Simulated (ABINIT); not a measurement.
## Zero-point renormalisation of the gap of NaHF2 by perturbation theory

Wanted: Fan–Migdal and Debye–Waller terms at the band edges of NaHF2, and their convergence with the wavevector mesh.

Main program and level: ABINIT 10.8.3; DFT PBEsol, scalar-relativistic, plane waves, PseudoDojo norm-conserving pseudopotentials.

## 1. Set-up

Symmetry: R-3m, No. 166, trigonal system. Conventional cell: a = 3.474 Å, b = 3.474 Å, c = 13.750 Å, α = 90.00°, β = 90.00°, γ = 120.00°. Nearest to Na lie 6 F at 2.32 Å. H has 2 F at 1.13 Å nearest. Nearest to F lie 1 H at 1.13 Å and 3 Na at 2.32 Å. Farther neighbours and most contacts between anions are not listed.

## 2. Relaxing the structure

Band edges move by tens of meV for each per cent of volume, so cell and ions are relaxed before anything is read from the bands.

Input file relax.abi:

```
# relaxation
ionmov 2
optcell 2
ecutsm 0.5
dilatmx 1.08
ntime 40
tolmxf 2.0d-06
tolvrs 1.0d-14
prtwf 0
prtden 0
chksymtnons 0

# basis, mesh and filling
ecut 44.0
ngkpt 6 6 6
nshiftk 1
shiftk 0.0 0.0 0.0
istwfk *1
occopt 1
nband 12
nstep 100
diemac 9.0
prtebands 0
prtgsr 0

# cell and atoms
acell 3*1.0 Angstrom
rprim 
    1.737 1.00285742 4.58333333
    -1.737 1.00285742 4.58333333
    0.0 -2.00571484 4.58333333
ntypat 3
znucl 11 1 9
natom 4
typat 1 2 3 3
xred 
    0.0 0.0 0.0
    0.5 0.5 0.5
    0.4176 0.4176 0.4176
    0.5824 0.5824 0.5824
pp_dirpath "./pseudo"
pseudos "Na.upf, H.upf, F.upf"
```

Launch:

```console
> OMP_NUM_THREADS=1 mpirun -n 4 abinit relax.abi > relax.log
```

Numbers of over 12 decimals in the logs are rounded to 6 here.

Output:

```text
- input  file    -> relax.abi
- output file    -> relax.abo
- root for input  files -> relaxi
- root for output files -> relaxo

 Symmetries : space group R-3 m (#166); Bravais hR (rhombohedral)
================================================================================
 Values of the parameters that define the memory need of the present run
     intxc =       0    ionmov =       2      iscf =       7    lmnmax =       5
[...]
xangst      5.2771026856E-19  2.4592353946E-19  1.8993245563E-20
[...]
xcart      9.9722788141E-19  4.6472813750E-19  3.5892032356E-20
[...]
xred      1.9390920668E-19 -1.0950259940E-19 -8.0249198016E-20
[...]
4.1687708240E-01  4.1687708240E-01  4.1687708240E-01
                       5.8312291760E-01  5.8312291760E-01  5.8312291760E-01
            znucl       11.00000    1.00000    9.00000

================================================================================
[key lines of the parts left out:]
pressure_GPa:  -2.0126E-04
Total energy (etotal) [Ha]= -9.54892704598666E+01
```

The job ended after 5.8 min (4 MPI ranks of Arm Neoverse V1, shared host; peak memory 0.16 GiB).

The steps of the relaxation:

```csv
step,energy less that of the first step (eV),largest force (eV/Å),volume (Å³)
1,0.0000,0.2039,47.90
2,-0.0009,0.1094,47.94
3,-0.0012,0.0213,47.96
4,-0.0012,0.0132,47.95
5,-0.0014,0.0136,47.81
6,-0.0014,0.0076,47.76
7,-0.0014,0.0017,47.74
8,-0.0014,0.0073,47.75
9,-0.0014,0.0144,47.78
10,-0.0015,0.0143,47.82
11,-0.0015,0.0067,47.87
12,-0.0015,0.0012,47.87
13,-0.0015,0.0000,47.87
```

```csv
"conventional cell, symmetrised",before,after,change
a (Å),3.474,3.479,+0.1 %
b (Å),3.474,3.479,+0.1 %
c (Å),13.750,13.706,-0.3 %
volume (Å³/atom),11.98,11.97,-0.1 %
```

The relaxed structure:

```xyz
4
Lattice="1.7393 1.0042 4.5685 -1.7393 1.0042 4.5685 0.0000 -2.0083 4.5685" Properties=species:S:1:pos:R:3 pbc="T T T"
Na    0.0000    0.0000    0.0000
H     0.0000    0.0000    6.8528
F     0.0000    0.0000    5.7135
F     0.0000    0.0000    7.9920
```

Numbers from this step:

```
free energy     : -2598.3954 eV
volume per atom : 11.97 Å³
pressure        : -2.01e-4 GPa
```

The relaxation ends with a largest force of 3.1e-5 eV/Å.

## 3. Ground state

The ground state, with its potential written out for the Sternheimer part of the self-energy.

Input file gs.abi:

```
# ground state
tolvrs 1.0d-16
prtden 1
prtwf 1

# basis, mesh and filling
ecut 44.0
ngkpt 6 6 6
nshiftk 1
shiftk 0.0 0.0 0.0
istwfk *1
occopt 1
nband 12
nstep 100
diemac 9.0
prtebands 0
prtgsr 0

# cell and atoms
acell 3*1.0 Angstrom
rprim 
    1.739254238 1.004158902 4.568529189
    -1.739254238 1.004158902 4.568529189
    0.0 -2.008317805 4.568529189
ntypat 3
znucl 11 1 9
natom 4
typat 1 2 3 3
xred 
    0.0 0.0 0.0
    0.5 0.5 0.5
    0.4168770824 0.4168770824 0.4168770824
    0.5831229176 0.5831229176 0.5831229176
pp_dirpath "./pseudo"
pseudos "Na.upf, H.upf, F.upf"

prtpot 1
```

Launch:

```console
> OMP_NUM_THREADS=1 mpirun -n 4 abinit gs.abi > gs.log
```

Output:

```text
- input  file    -> gs.abi
- output file    -> gs.abo
- root for input  files -> gsi
- root for output files -> gso

 Symmetries : space group R-3 m (#166); Bravais hR (rhombohedral)
================================================================================
 Values of the parameters that define the memory need of the present run
     intxc =       0    ionmov =       0      iscf =       7    lmnmax =       5
     lnmax =       5     mgfft =      60  mpssoang =       3    mqgrid =    3001
[...]
0.02778    0.00463
           xangst      0.0000000000E+00  0.0000000000E+00  0.0000000000E+00
[...]
xcart      0.0000000000E+00  0.0000000000E+00  0.0000000000E+00
[...]
xred      0.0000000000E+00  0.0000000000E+00  0.0000000000E+00
[...]
4.1687708240E-01  4.1687708240E-01  4.1687708240E-01
                       5.8312291760E-01  5.8312291760E-01  5.8312291760E-01
            znucl       11.00000    1.00000    9.00000

================================================================================
[key lines of the parts left out:]
pressure_GPa:  -4.5581E-03
```

Wall time 42 s (4 MPI ranks); peak memory 0.14 GiB; 2.8 min of CPU time.

Numbers from this step:

| Quantity | Value |
| --- | --- |
| pressure | -0.004558 GPa |

The run ends at a pressure of 0.00 GPa.

## 4. Phonons and first-order potentials

Phonons and first-order potentials on the 3×3×3 mesh, with the field response for the long-range dipole terms.

Input file dfpt.abi:

```
ndtset 7

# common to the responses
getwfk_filepath "gso_WFK"
nqpt 1
kptopt 3
rfphon 1
rfatpol 1 4
rfdir 1 1 1
tolvrs 1.0d-08
prtpot 1
prtwf 0
prepgkk 0

# d/dk
qpt1 0.0 0.0 0.0
kptopt1 2
rfphon1 0
rfelfd1 2
iscf1 -3
tolvrs1 0.0
tolwfr1 1.0d-18
prtwf1 1
prtpot1 0

# zone centre: displacements and field
qpt2 0.0 0.0 0.0
kptopt2 2
rfelfd2 3
getddk2 1

# the other wavevectors
qpt3 0.3333333333 0.0 0.0
qpt4 0.3333333333 0.3333333333 0.0
qpt5 -0.3333333333 0.3333333333 0.0
qpt6 0.3333333333 0.3333333333 0.3333333333
qpt7 -0.3333333333 0.3333333333 0.3333333333
getwfq_filepath3 "gso_WFK"
getwfq_filepath4 "gso_WFK"
getwfq_filepath5 "gso_WFK"
getwfq_filepath6 "gso_WFK"
getwfq_filepath7 "gso_WFK"

# basis, mesh and filling
ecut 44.0
ngkpt 6 6 6
nshiftk 1
shiftk 0.0 0.0 0.0
istwfk *1
occopt 1
nband 12
nstep 100
diemac 9.0
prtebands 0
prtgsr 0

# cell and atoms
acell 3*1.0 Angstrom
rprim 
    1.739254238 1.004158902 4.568529189
    -1.739254238 1.004158902 4.568529189
    0.0 -2.008317805 4.568529189
ntypat 3
znucl 11 1 9
natom 4
typat 1 2 3 3
xred 
    0.0 0.0 0.0
    0.5 0.5 0.5
    0.4168770824 0.4168770824 0.4168770824
    0.5831229176 0.5831229176 0.5831229176
pp_dirpath "./pseudo"
pseudos "Na.upf, H.upf, F.upf"
```

Launch:

```console
> OMP_NUM_THREADS=1 mpirun -n 4 abinit dfpt.abi > dfpt.log
```

Output:

```text
- input  file    -> dfpt.abi
- output file    -> dfpt.abo
- root for input  files -> dfpti
- root for output files -> dfpto

 DATASET    1 : space group R-3 m (#166); Bravais hR (rhombohedral)
================================================================================
 Values of the parameters that define the memory need for DATASET  1 (RF).
     intxc =       0      iscf =      -3    lmnmax =       5     lnmax =       5
     mgfft =      60  mpssoang =       3    mqgrid =    3001     natom =       4
[...]
[...]
                       outvars : Printing only first  50 k-points.
           xangst      0.0000000000E+00  0.0000000000E+00  0.0000000000E+00
[...]
xcart      0.0000000000E+00  0.0000000000E+00  0.0000000000E+00
[...]
xred      0.0000000000E+00  0.0000000000E+00  0.0000000000E+00
[...]
4.1687708240E-01  4.1687708240E-01  4.1687708240E-01
                       5.8312291760E-01  5.8312291760E-01  5.8312291760E-01
            znucl       11.00000    1.00000    9.00000

================================================================================
```

Run time: 1.9 h. Hardware: 4 MPI ranks; peak memory 0.34 GiB; 7.6 h of CPU time.

ε∞:

```
1.67 0.00 0.00
0.00 1.67 0.00
0.00 0.00 1.85
```

The principal values of the ε∞ are 1.67, 1.67 and 1.85.

## 5. Bands for the sum, k-mesh 3×3×3

The sum over wavevectors needs wavefunctions at k + q, with a few empty bands.

Input file nscf3_22.abi:

```
# bands on the mesh of the sum
iscf -2
getden_filepath "gso_DEN"
tolwfr 1.0d-16
nbdbuf 4
prtwf 1

# basis, mesh and filling
ecut 44.0
ngkpt 3 3 3
nshiftk 1
shiftk 0.0 0.0 0.0
istwfk *1
occopt 1
nband 26
nstep 100
diemac 9.0
prtebands 0
prtgsr 0

# cell and atoms
acell 3*1.0 Angstrom
rprim 
    1.739254238 1.004158902 4.568529189
    -1.739254238 1.004158902 4.568529189
    0.0 -2.008317805 4.568529189
ntypat 3
znucl 11 1 9
natom 4
typat 1 2 3 3
xred 
    0.0 0.0 0.0
    0.5 0.5 0.5
    0.4168770824 0.4168770824 0.4168770824
    0.5831229176 0.5831229176 0.5831229176
pp_dirpath "./pseudo"
pseudos "Na.upf, H.upf, F.upf"
```

Launch:

```console
> OMP_NUM_THREADS=1 mpirun -n 4 abinit nscf3_22.abi > nscf3_22.log
```

Output:

```text
- input  file    -> nscf3_22.abi
- output file    -> nscf3_22.abo
- root for input  files -> nscf3_22i
- root for output files -> nscf3_22o

 Symmetries : space group R-3 m (#166); Bravais hR (rhombohedral)
================================================================================
 Values of the parameters that define the memory need of the present run
     intxc =       0    ionmov =       0      iscf =      -2    lmnmax =       5
     lnmax =       5     mgfft =      60  mpssoang =       3    mqgrid =    3001
[...]
wtk        0.03704    0.22222    0.22222    0.22222    0.07407    0.22222
           xangst      0.0000000000E+00  0.0000000000E+00  0.0000000000E+00
[...]
xcart      0.0000000000E+00  0.0000000000E+00  0.0000000000E+00
[...]
xred      0.0000000000E+00  0.0000000000E+00  0.0000000000E+00
[...]
4.1687708240E-01  4.1687708240E-01  4.1687708240E-01
                       5.8312291760E-01  5.8312291760E-01  5.8312291760E-01
            znucl       11.00000    1.00000    9.00000

================================================================================
```

Run time: 9.2 s. Hardware: 4 MPI ranks; peak memory 0.1 GiB; 36 s of CPU time.

Numbers from this step:

```
gap on the mesh of this run : 6.972 eV
```

## 6. The electron–phonon self-energy, k-mesh 3×3×3, fine mesh 3×3×3

The Fan–Migdal and Debye–Waller terms at the band edges. High empty bands enter by the Sternheimer equation, and the divergence of polar coupling at the zone centre is integrated analytically.

Input file eph_q3.abi:

```
# electron-phonon self-energy
optdriver 7
eph_task 4
getddb_filepath "merged_DDB"
getdvdb_filepath "merged_DVDB"
getwfk_filepath "nscf3_22o_WFK"
getpot_filepath "gso_POT"
ddb_ngqpt 3 3 3
eph_ngqpt_fine 3 3 3
eph_stern 1
eph_intmeth 1
zcut 0.01 eV
tmesh 0.0 100.0 9
gw_qprange 0
symsigma 1
eph_frohl_ntheta 12
nfreqsp 241
freqspmax 2.4 eV
prtphdos 0
mixprec 1
boxcutmin 1.1
tolwfr 1.0d-14

# basis, mesh and filling
ecut 44.0
ngkpt 3 3 3
nshiftk 1
shiftk 0.0 0.0 0.0
istwfk *1
occopt 1
nband 22
nstep 100
diemac 9.0
prtebands 0
prtgsr 0

# cell and atoms
acell 3*1.0 Angstrom
rprim 
    1.739254238 1.004158902 4.568529189
    -1.739254238 1.004158902 4.568529189
    0.0 -2.008317805 4.568529189
ntypat 3
znucl 11 1 9
natom 4
typat 1 2 3 3
xred 
    0.0 0.0 0.0
    0.5 0.5 0.5
    0.4168770824 0.4168770824 0.4168770824
    0.5831229176 0.5831229176 0.5831229176
pp_dirpath "./pseudo"
pseudos "Na.upf, H.upf, F.upf"
```

Input file mrgddb.in:

```
merged_DDB
merged
6
dfpto_DS2_DDB
dfpto_DS3_DDB
dfpto_DS4_DDB
dfpto_DS5_DDB
dfpto_DS6_DDB
dfpto_DS7_DDB
```

Input file mrgdv.in:

```
merged_DVDB
merged
30
dfpto_DS2_POT1
dfpto_DS2_POT4
dfpto_DS2_POT7
dfpto_DS3_POT1
dfpto_DS3_POT2
dfpto_DS3_POT4
dfpto_DS3_POT5
dfpto_DS3_POT7
dfpto_DS3_POT8
dfpto_DS4_POT1
dfpto_DS4_POT3
dfpto_DS4_POT4
dfpto_DS4_POT6
dfpto_DS4_POT7
dfpto_DS4_POT9
dfpto_DS5_POT1
dfpto_DS5_POT3
dfpto_DS5_POT4
dfpto_DS5_POT6
dfpto_DS5_POT7
dfpto_DS5_POT9
dfpto_DS6_POT1
dfpto_DS6_POT4
dfpto_DS6_POT7
dfpto_DS7_POT1
dfpto_DS7_POT2
dfpto_DS7_POT4
dfpto_DS7_POT5
dfpto_DS7_POT7
dfpto_DS7_POT8
```

Launch:

```console
> OMP_NUM_THREADS=1 mpirun -n 4 abinit eph_q3.abi > eph_q3.log
```

Output:

```text
- input  file    -> eph_q3.abi
- output file    -> eph_q3.abo
- root for input  files -> eph_q3i
- root for output files -> eph_q3o

 Symmetries : space group R-3 m (#166); Bravais hR (rhombohedral)
================================================================================
 Values of the parameters that define the memory need of the present run
     intxc =       0    ionmov =       0      iscf =       7    lmnmax =       5
     lnmax =       5     mgfft =      32  mpssoang =       3    mqgrid =    3001
[...]
typat      1  2  3  3
           xangst      0.0000000000E+00  0.0000000000E+00  0.0000000000E+00
[...]
xcart      0.0000000000E+00  0.0000000000E+00  0.0000000000E+00
[...]
xred      0.0000000000E+00  0.0000000000E+00  0.0000000000E+00
[...]
4.1687708240E-01  4.1687708240E-01  4.1687708240E-01
                       5.8312291760E-01  5.8312291760E-01  5.8312291760E-01
             zcut      3.67493222E-04 Hartree
            znucl       11.00000    1.00000    9.00000

================================================================================
```

Elapsed: 7.4 s, on 4 MPI ranks; peak memory 0.12 GiB; 29 s of CPU time.

Bands 1 to 12 are filled; E_QP and Z are left blank where the level sits near a pole and the linearised equation fails. Self energy, by row:

```csv
T (K),k1,k2,k3,band,E_KS (eV),E_QP (eV),E_QP - E_KS (eV),Re Sigma(E_KS) (eV),Im Sigma(E_KS) (eV),Z,Fan-Migdal (eV),Debye-Waller (eV)
0,0.3333,0.3333,0.3333,11,-3.488,-,-,1.28,-0.038,-,-11.54,12.82
0,0.3333,0.3333,0.3333,12,-3.488,-,-,1.28,-0.038,-,-11.54,12.82
0,0.3333,0.3333,0.3333,13,4.568,4.214,-0.354,-0.703,-0.013,0.503,-1.943,1.24
300,0.3333,0.3333,0.3333,11,-3.488,-,-,1.469,-0.077,-,-49.55,51.02
300,0.3333,0.3333,0.3333,12,-3.488,-,-,1.469,-0.077,-,-49.55,51.02
300,0.3333,0.3333,0.3333,13,4.568,-,-,-0.736,-0.029,-,-5.22,4.484
600,0.3333,0.3333,0.3333,11,-3.488,-,-,1.81,-0.159,-,-97.99,99.8
600,0.3333,0.3333,0.3333,12,-3.488,-,-,1.81,-0.159,-,-97.99,99.8
600,0.3333,0.3333,0.3333,13,4.568,-,-,-0.796,-0.054,-,-9.518,8.723
0,0,0,0,12,-3.644,-,-,1.111,-0.202,-,-9.829,10.94
0,0,0,0,13,3.484,2.821,-0.663,-0.7,0,0.946,-0.805,0.105
300,0,0,0,12,-3.644,-,-,1.329,-0.285,-,-37.78,39.11
300,0,0,0,13,3.484,2.809,-0.675,-0.748,-0.001,0.902,-1.07,0.321
600,0,0,0,12,-3.644,-,-,1.716,-0.446,-,-74.22,75.94
600,0,0,0,13,3.484,2.783,-0.701,-0.828,-0.002,0.847,-1.434,0.606
```

Non-adiabatic Allen-Heine-Cardona theory, fixed cell. Table of shift of the fundamental gap, on the mass shell by temperature:

```csv
temperature (K),"shift of the fundamental gap, on the mass shell (meV)"
0,-1980
100,-2008
200,-2100
300,-2217
400,-2348
500,-2488
600,-2638
700,-2794
800,-2958
```

## 7. The electron–phonon self-energy, k-mesh 6×6×6, fine mesh 6×6×6

A denser mesh for the sum, with the potentials interpolated from the coarse one.

eph_q6.abi, as its differences from eph_q3.abi of step 6:

```diff
@@ -5,6 +5,6 @@
 getdvdb_filepath "merged_DVDB"
-getwfk_filepath "nscf3_22o_WFK"
+getwfk_filepath "nscf6_22o_WFK"
 getpot_filepath "gso_POT"
 ddb_ngqpt 3 3 3
-eph_ngqpt_fine 3 3 3
+eph_ngqpt_fine 6 6 6
 eph_stern 1
@@ -25,3 +25,3 @@
 ecut 44.0
-ngkpt 3 3 3
+ngkpt 6 6 6
 nshiftk 1
```

Launch:

```console
> OMP_NUM_THREADS=1 mpirun -n 4 abinit eph_q6.abi > eph_q6.log
```

Output:

```text
- input  file    -> eph_q6.abi
- output file    -> eph_q6.abo
- root for input  files -> eph_q6i
- root for output files -> eph_q6o

 Symmetries : space group R-3 m (#166); Bravais hR (rhombohedral)
================================================================================
 Values of the parameters that define the memory need of the present run
     intxc =       0    ionmov =       0      iscf =       7    lmnmax =       5
     lnmax =       5     mgfft =      32  mpssoang =       3    mqgrid =    3001
[...]
typat      1  2  3  3
           xangst      0.0000000000E+00  0.0000000000E+00  0.0000000000E+00
[...]
xcart      0.0000000000E+00  0.0000000000E+00  0.0000000000E+00
[...]
xred      0.0000000000E+00  0.0000000000E+00  0.0000000000E+00
[...]
4.1687708240E-01  4.1687708240E-01  4.1687708240E-01
                       5.8312291760E-01  5.8312291760E-01  5.8312291760E-01
             zcut      3.67493222E-04 Hartree
            znucl       11.00000    1.00000    9.00000

================================================================================
```

Run time: 17 s. Hardware: 4 MPI ranks; peak memory 0.16 GiB; 70 s of CPU time.

Bands 1 to 12 are filled; E_QP and Z are left blank where the level sits near a pole and the linearised equation fails. Self energy, by row:

```csv
T (K),k1,k2,k3,band,E_KS (eV),E_QP (eV),E_QP - E_KS (eV),Re Sigma(E_KS) (eV),Im Sigma(E_KS) (eV),Z,Fan-Migdal (eV),Debye-Waller (eV)
0,0.5,0.5,0.5,11,-3.444,-,-,1.027,-0.026,-,-12.15,13.18
0,0.5,0.5,0.5,12,-3.444,-,-,1.027,-0.026,-,-12.15,13.18
0,0.5,0.5,0.5,13,5.24,5.029,-0.211,-0.355,-0.007,0.594,-2.189,1.833
300,0.5,0.5,0.5,11,-3.444,-,-,1.247,-0.128,-,-51.93,53.17
300,0.5,0.5,0.5,12,-3.444,-,-,1.247,-0.128,-,-51.93,53.17
300,0.5,0.5,0.5,13,5.24,-,-,-0.4,-0.012,-,-7.449,7.048
600,0.5,0.5,0.5,11,-3.444,-,-,1.641,-0.34,-,-102.4,104.1
600,0.5,0.5,0.5,12,-3.444,-,-,1.641,-0.34,-,-102.4,104.1
600,0.5,0.5,0.5,13,5.24,-,-,-0.486,-0.025,-,-14.24,13.76
0,0,0,0,12,-3.644,-,-,1.001,-0.445,-,-10.34,11.34
0,0,0,0,13,3.484,3.079,-0.405,-0.464,-0.001,0.874,-0.571,0.108
300,0,0,0,12,-3.644,-,-,1.093,-0.674,-,-41.58,42.67
300,0,0,0,13,3.484,3.056,-0.428,-0.523,-0.002,0.819,-0.872,0.349
600,0,0,0,12,-3.644,-,-,1.266,-1.122,-,-81.77,83.03
600,0,0,0,13,3.484,3.039,-0.445,-0.628,-0.004,0.708,-1.29,0.662
```

Non-adiabatic Allen-Heine-Cardona theory, fixed cell. The shift of the fundamental gap, on the mass shell by temperature:

```csv
temperature (K),"shift of the fundamental gap, on the mass shell (meV)"
0,-1491
100,-1521
200,-1630
300,-1770
400,-1926
500,-2093
600,-2269
700,-2454
800,-2647
```

On the mass shell the zero-point shift moves by +489 meV from the mesh before. The band edge has moved to another point of the mesh, so part of the change comes from another state.

[end of part 1 of 3]

[Launcher and loader lines and one remark on files are left out of these logs.]

[Logs are printed without paths, hosts, clocks, repeated set-up lines and the standing remarks that a program may print on its own settings, such as how far it seeks lower states.]

[Hosts, paths, dates, database ids (printed as entryN), source tags and the programs' standing remarks are cut or masked in the printed files.]
